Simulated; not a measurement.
# Cost against accuracy in the optics of AlAs

How far do the settings move the optical read-outs of AlAs?

Calculated with an electronic-structure code; DFT, PBE, plane-wave PAW, default files, scalar-relativistic, independent-particle optical response without local fields.

### Step 1. The starting structure

Symmetry: F-43m, No. 216, cubic system. Conventional cell: a = 5.661 Å, b = 5.661 Å, c = 5.661 Å, α = 90.00°, β = 90.00°, γ = 90.00°. As has 4 Al at 2.45 Å nearest. Nearest to Al lie 4 As at 2.45 Å. Farther neighbours are not listed.

### Step 2. Spectrum

With the density converged, the vertical transitions are summed over the zone.

The input, input.yaml:

```yaml
crystal:
  lattice:
    - [0.0, 2.8304, 2.8304]
    - [2.8304, 0.0, 2.8304]
    - [2.8304, 2.8304, 0.0]
  atoms:
    - { symbol: As, position: [0.75, 0.75, 0.75] }
    - { symbol: Al, position: [0.0, 0.0, 0.0] }
kpoints:
  mp_grid: { grid: [7, 7, 7] }
scf:
  occupations: { method: fixed }
hamiltonian:
  xc: pbe
  pseudopotentials: { kind: paw }
output:
  optics:
    e_range: [0, 20]
    de: 0.05
    sigma: 0.1
    nscf_kmesh: { grid: [10, 10, 10] }
    bands: { spectra_wanted_up_to: 20 }
```

Started as:

```
$ dft run input.yaml --threads 4 --pin off --max-ram 8192MiB --backend cpu --events-out ev --progress --plain --runs-dir out
```

Numbers of over 12 decimals in the logs are rounded to 6 here.

Log:

```text
[...]
Crystal: 2 atoms, lattice volume = 45.350 Å³
Basis set: ecut = 420 eV, 893 PW (Γ)
Bands: 13, of which v1, the nominal top of the filled ones, is band 9 counted from 1 (8 counted from 0)
[...]
Space group: F-43m (ITA 216), of the structure as read, at distance tolerance 3.6e-5 Å
k-points: 20 of 343 (time reversal used)
[...]
preconditioner: auto → none  [insulator: Δε(μ)=1.530 eV  Ē_g=9.902 eV  n_scr=14 (ndim 8)  ℏωp=15.6 eV  f_vac=0.006  ε∞_Penn≈3.5]
[...]
SCF 1 converged in 7 iterations: F = -5394.598939 eV  dr2 = 9.09e-12
[...]
SCF converged after 7 iterations
Free energy (F): -5394.598939 eV
[...]
Fermi energy:    6.368549 eV
[...]
(head of the table of spectra)
# eps_inf(xx yy zz) = 9.870333 9.870333 9.870333
# eps_inf_bands = all
# eps_inf_summed_bands(xx yy zz) = 9.846767 9.846767 9.846767
# eps_inf_completed(xx yy zz) = 9.870333 9.870333 9.870333
# k_sum = mesh_cells
# eps2_relative_error = 0.0017
# eps_inf_relative_error = 0.0037
# f_sum_n_eff(xx yy zz) = 8.522684 8.522684 8.522684 of n_electrons = 18.000000
# f_sum_n_eff_momentum_only(xx yy zz) = 8.157435 8.157435 8.157435
# n_bands = 31
# n_bands_set_by = photon_energy
# valid_up_to_ev = 27.128918
# evaluated_top_ev = 67.300000
# all_electron_strengths = true
# band_completion = completed
# lanczos_steps = 6
# wanted_up_to_ev = 20.000000
# change_inside_cells = 0.0001 (estimated)
```

Elapsed: 9.1 s, on 4 threads of Arm Neoverse V1, shared host; peak memory 0.61 GiB; 34 s of CPU time.

Numbers from this step:

| Quantity | Value |
| --- | --- |
| electronic dielectric constant ε∞, mean over x, y and z (by symmetry where fewer were run) | 9.870 |
| absorption onset, first axis (α over 10⁴ cm⁻¹, or the direct gap if that lies higher) | 2.126 eV |
| main peak of Im epsilon, first axis | 4.248 eV |
| centre of weight of the strongest loss peak in the window | 16.23 eV |
| photocurrent from vertical transitions in a film 500 nm thick on a perfect mirror (two passes), AM1.5G, no front reflection, all carriers collected | 11.77 mA/cm² |
| least direct gap on the mesh | 2.054 eV |
| bands summed | 31 |
| spectra valid up to | 27.13 eV |
| program's estimate of the k-sum error in Im epsilon | 0.17 % |
| electrons in the f-sum | 8.523 |

The Im ε, any direction has structure finer than the step of the table below, so its rows give means over 0.5 eV, whole bins alone (the curve runs from 0 to 20 eV). Peaks (eV: height): 4.25: 43.4.

Im ε, any direction against photon energy; means over each step:

photon energy (eV), Im ε, any direction and a bar:
```
      1.5        0.0 
      2.0        0.2 
      2.5        1.0 #
      3.0        6.6 ########
      3.5       11.5 #############
      4.0       26.3 ##############################
      4.5       25.0 #############################
      5.0       12.7 ###############
      5.5       13.0 ###############
      6.0        7.9 #########
      6.5        5.8 #######
      7.0        4.3 #####
      7.5        3.3 ####
      8.0        2.8 ###
      8.5        2.1 ##
      9.0        1.8 ##
      9.5        1.4 ##
     10.0        1.1 #
     10.5        0.9 #
     11.0        0.6 #
     11.5        0.5 #
     12.0        0.4 #
     12.5        0.4 
     13.0        0.3 
     13.5        0.3 
     14.0        0.3 
     14.5        0.3 
     15.0        0.3 
     15.5        0.3 
     16.0        0.2 
     16.5        0.2 
     17.0        0.2 
     17.5        0.2 
     18.0        0.2 
     18.5        0.2 
     19.0        0.1 
     19.5        0.1
```

### Step 3. Norm-conserving files

Against step 2, at the same geometry, the potentials and the cutoff change.

Another family of potentials for the same physics.

This step: DFT, PBE, plane waves, norm-conserving files, scalar-relativistic, independent-particle optical response without local fields.

input.yaml: that of step 2 with these lines changed.

```diff
@@ -14,3 +14,3 @@
   xc: pbe
-  pseudopotentials: { kind: paw }
+  pseudopotentials: { kind: nc }
 output:
```

The cutoff isn't typed and follows the default for these files.

Log:

```text
[...]
Crystal: 2 atoms, lattice volume = 45.350 Å³
Basis set: ecut = 1142.878222 eV, 3943 PW (Γ)
Bands: 13, of which v1, the nominal top of the filled ones, is band 9 counted from 1 (8 counted from 0)
[...]
k-points: 20 of 343 (time reversal used)
[...]
SCF 1 converged in 7 iterations: F = -3054.473406 eV  dr2 = 4.66e-10
[...]
SCF converged after 7 iterations
Free energy (F): -3054.473406 eV
[...]
Fermi energy:    6.499169 eV
[...]
(head of the table of spectra)
# eps_inf(xx yy zz) = 9.851268 9.851268 9.851268
# eps_inf_bands = all
# eps_inf_summed_bands(xx yy zz) = 9.812292 9.812292 9.812292
# eps_inf_completed(xx yy zz) = 9.851268 9.851268 9.851268
# k_sum = mesh_cells
# eps2_relative_error = 0.0019
# eps_inf_relative_error = 0.0037
# f_sum_n_eff(xx yy zz) = 9.253960 9.253960 9.253960 of n_electrons = 18.000000
# f_sum_n_eff_momentum_only(xx yy zz) = 8.149048 8.149048 8.149048
# n_bands = 31
# n_bands_set_by = photon_energy
# valid_up_to_ev = 27.090422
# evaluated_top_ev = 67.400000
# band_completion = completed
# lanczos_steps = 10
# wanted_up_to_ev = 20.000000
# change_inside_cells = 0.0001 (estimated)
```

Run time: 18 s. Hardware: 4 threads; peak memory 0.8 GiB; 71 s of CPU time.

This step gave:

* electronic dielectric constant ε∞, mean over x, y and z (by symmetry where fewer were run): 9.851
* absorption onset, first axis (α over 10⁴ cm⁻¹, or the direct gap if that lies higher): 2.116 eV
* main peak of Im epsilon, first axis: 4.247 eV
* centre of weight of the strongest loss peak in the window: 15.98 eV
* photocurrent from vertical transitions in a film 500 nm thick on a perfect mirror (two passes), AM1.5G, no front reflection, all carriers collected: 11.96 mA/cm²
* least direct gap on the mesh: 2.044 eV
* spectra valid up to: 27.09 eV
* program's estimate of the k-sum error in Im epsilon: 0.19 %
* electrons in the f-sum: 9.254

The Im ε has structure finer than the step of the table below, so its rows give means over 0.5 eV, whole bins alone (the curve runs from 0 to 20 eV). Peaks (eV: height): base run 4.25: 43.4; norm-conserving files 4.25: 43.2.

The runs together. Table of Im ε by photon energy; means over each step:

| photon energy (eV) | base run | norm-conserving files |
| --- | --- | --- |
| 1.5 | 0 | 0 |
| 2.0 | 0.172 | 0.185 |
| 2.5 | 0.978 | 0.994 |
| 3.0 | 6.61 | 6.74 |
| 3.5 | 11.5 | 11.4 |
| 4.0 | 26.3 | 26.2 |
| 4.5 | 25.0 | 24.8 |
| 5.0 | 12.7 | 12.6 |
| 5.5 | 13.0 | 12.9 |
| 6.0 | 7.94 | 7.87 |
| 6.5 | 5.78 | 5.72 |
| 7.0 | 4.31 | 4.26 |
| 7.5 | 3.33 | 3.28 |
| 8.0 | 2.84 | 2.81 |
| 8.5 | 2.09 | 2.07 |
| 9.0 | 1.76 | 1.72 |
| 9.5 | 1.42 | 1.40 |
| 10.0 | 1.13 | 1.11 |
| 10.5 | 0.854 | 0.838 |
| 11.0 | 0.632 | 0.619 |
| 11.5 | 0.543 | 0.530 |
| 12.0 | 0.440 | 0.430 |
| 12.5 | 0.381 | 0.372 |
| 13.0 | 0.330 | 0.324 |
| 13.5 | 0.321 | 0.316 |
| 14.0 | 0.303 | 0.296 |
| 14.5 | 0.288 | 0.279 |
| 15.0 | 0.304 | 0.294 |
| 15.5 | 0.258 | 0.250 |
| 16.0 | 0.205 | 0.198 |
| 16.5 | 0.181 | 0.175 |
| 17.0 | 0.165 | 0.158 |
| 17.5 | 0.163 | 0.153 |
| 18.0 | 0.190 | 0.176 |
| 18.5 | 0.151 | 0.141 |
| 19.0 | 0.122 | 0.114 |
| 19.5 | 0.110 | 0.102 |

ε∞ hardly moves (9.870 to 9.851), the least direct gap goes from 2.05 to 2.04 eV, the onset goes from 2.13 to 2.12 eV and the main peak stays at 4.25 eV, at 2.0 times the base run's time.

### Step 4. Summary of results

| Property | Result |
| --- | --- |
| electronic dielectric constant ε∞, mean over x, y and z (by symmetry where fewer were run) (independent particles) | 9.87 |
| absorption onset, first axis (α over 10⁴ cm⁻¹, or the direct gap if that lies higher) | 2.13 eV |
| main peak of Im epsilon, first axis | 4.25 eV |
| centre of weight of the strongest loss peak in the window, first axis | 16.2 eV |
| photocurrent from vertical transitions in a film 500 nm thick on a perfect mirror (two passes), AM1.5G, no front reflection, all carriers collected | 11.8 mA/cm² |

**Reading.** ε∞ changes by under 1 % in “norm-conserving files”. The absorption coefficient passes 10⁴ cm⁻¹ at 2.13 eV, inside the visible range. Excitons and phonon-assisted transitions are missing, and so are local fields; PBE gaps are as a rule too small, which pulls the onset down and ε∞ up. In the base run ε includes the program's bounded estimate of what the bands above those summed add.

[Logs are printed without paths, hosts, clocks, repeated set-up lines and the standing remarks that a program may print on its own settings, such as how far it seeks lower states.]

[Hosts, paths, dates, database ids (printed as entryN), source tags and the programs' standing remarks are cut or masked in the printed files.]
